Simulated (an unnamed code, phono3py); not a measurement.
```cif
data_lif
_symmetry_space_group_name_H-M 'Fm-3m'
_symmetry_Int_Tables_number 225
_cell_length_a 3.9089
_cell_length_b 3.9089
_cell_length_c 3.9089
_cell_angle_alpha 90.000
_cell_angle_beta 90.000
_cell_angle_gamma 90.000
_cell_volume 59.73
loop_
_atom_site_label
_atom_site_type_symbol
_atom_site_symmetry_multiplicity
_atom_site_Wyckoff_symbol
_atom_site_fract_x
_atom_site_fract_y
_atom_site_fract_z
_atom_site_occupancy
Li1 Li 4 a 0.00000 0.00000 0.00000 1
F1 F 4 b 0.50000 0.00000 0.00000 1
_calc_subject 'Scattering channels in LiF (Griceite, Fm-3m), one at a time'
_calc_method 'DFT LDA, scalar-relativistic, plane waves, PAW; phono3py on the unnamed code's force constants (and 1 further level or step)'
_calc_program 'phono3py 4.10.0 and the unnamed code'
_calc_settings_of_one_run 'third order supercell 4×4×4, 8×8×8 supercell, pair cutoff 2.914 Å, dipole term on, q-mesh of the transport sums 27×27×27, isotopes natural, solver RTA, delta function tetrahedron'
_calc_cost '12 runs, 82 min in all on 16 threads of Arm Neoverse N1, shared host (the runs of this entry)'
_calc_notes 'The last step of the mesh series (19 to 25) moves κ at 300 K by +0.7 %, while the coarsest mesh gives 114 % of the densest value. A measured thermal conductivity near room temperature is 17.6 W/m/K (arXiv:1611.05714); the calculated 22.0 W/m/K differs by +25 %. The relaxed cell is 9 % smaller in volume than the database cell, which stiffens most phonons and usually raises κ; no run here tested that. Four-phonon, defect and boundary scattering, which are left out, would lower the calculated value; thermal expansion is left out too.'
_calc_kappa_at_300_k_rta_natural_isotopes_mesh_27x27x27 '20.4 W/m/K'
_calc_kappa_at_300_k_rta_pure_mesh_27x27x27 '20.8 W/m/K'
_calc_kappa_at_300_k_lbte_mesh_19x19x19 '22.0 W/m/K'
```

[Logs are printed without paths, hosts, clocks, repeated set-up lines and the standing remarks that a program may print on its own settings, such as how far it seeks lower states.]

[Hosts, paths, dates, database ids (printed as entryN), source tags and the programs' standing remarks are cut or masked in the printed files.]

[A step with changed settings may run another functional than the one named; its input shows which.]
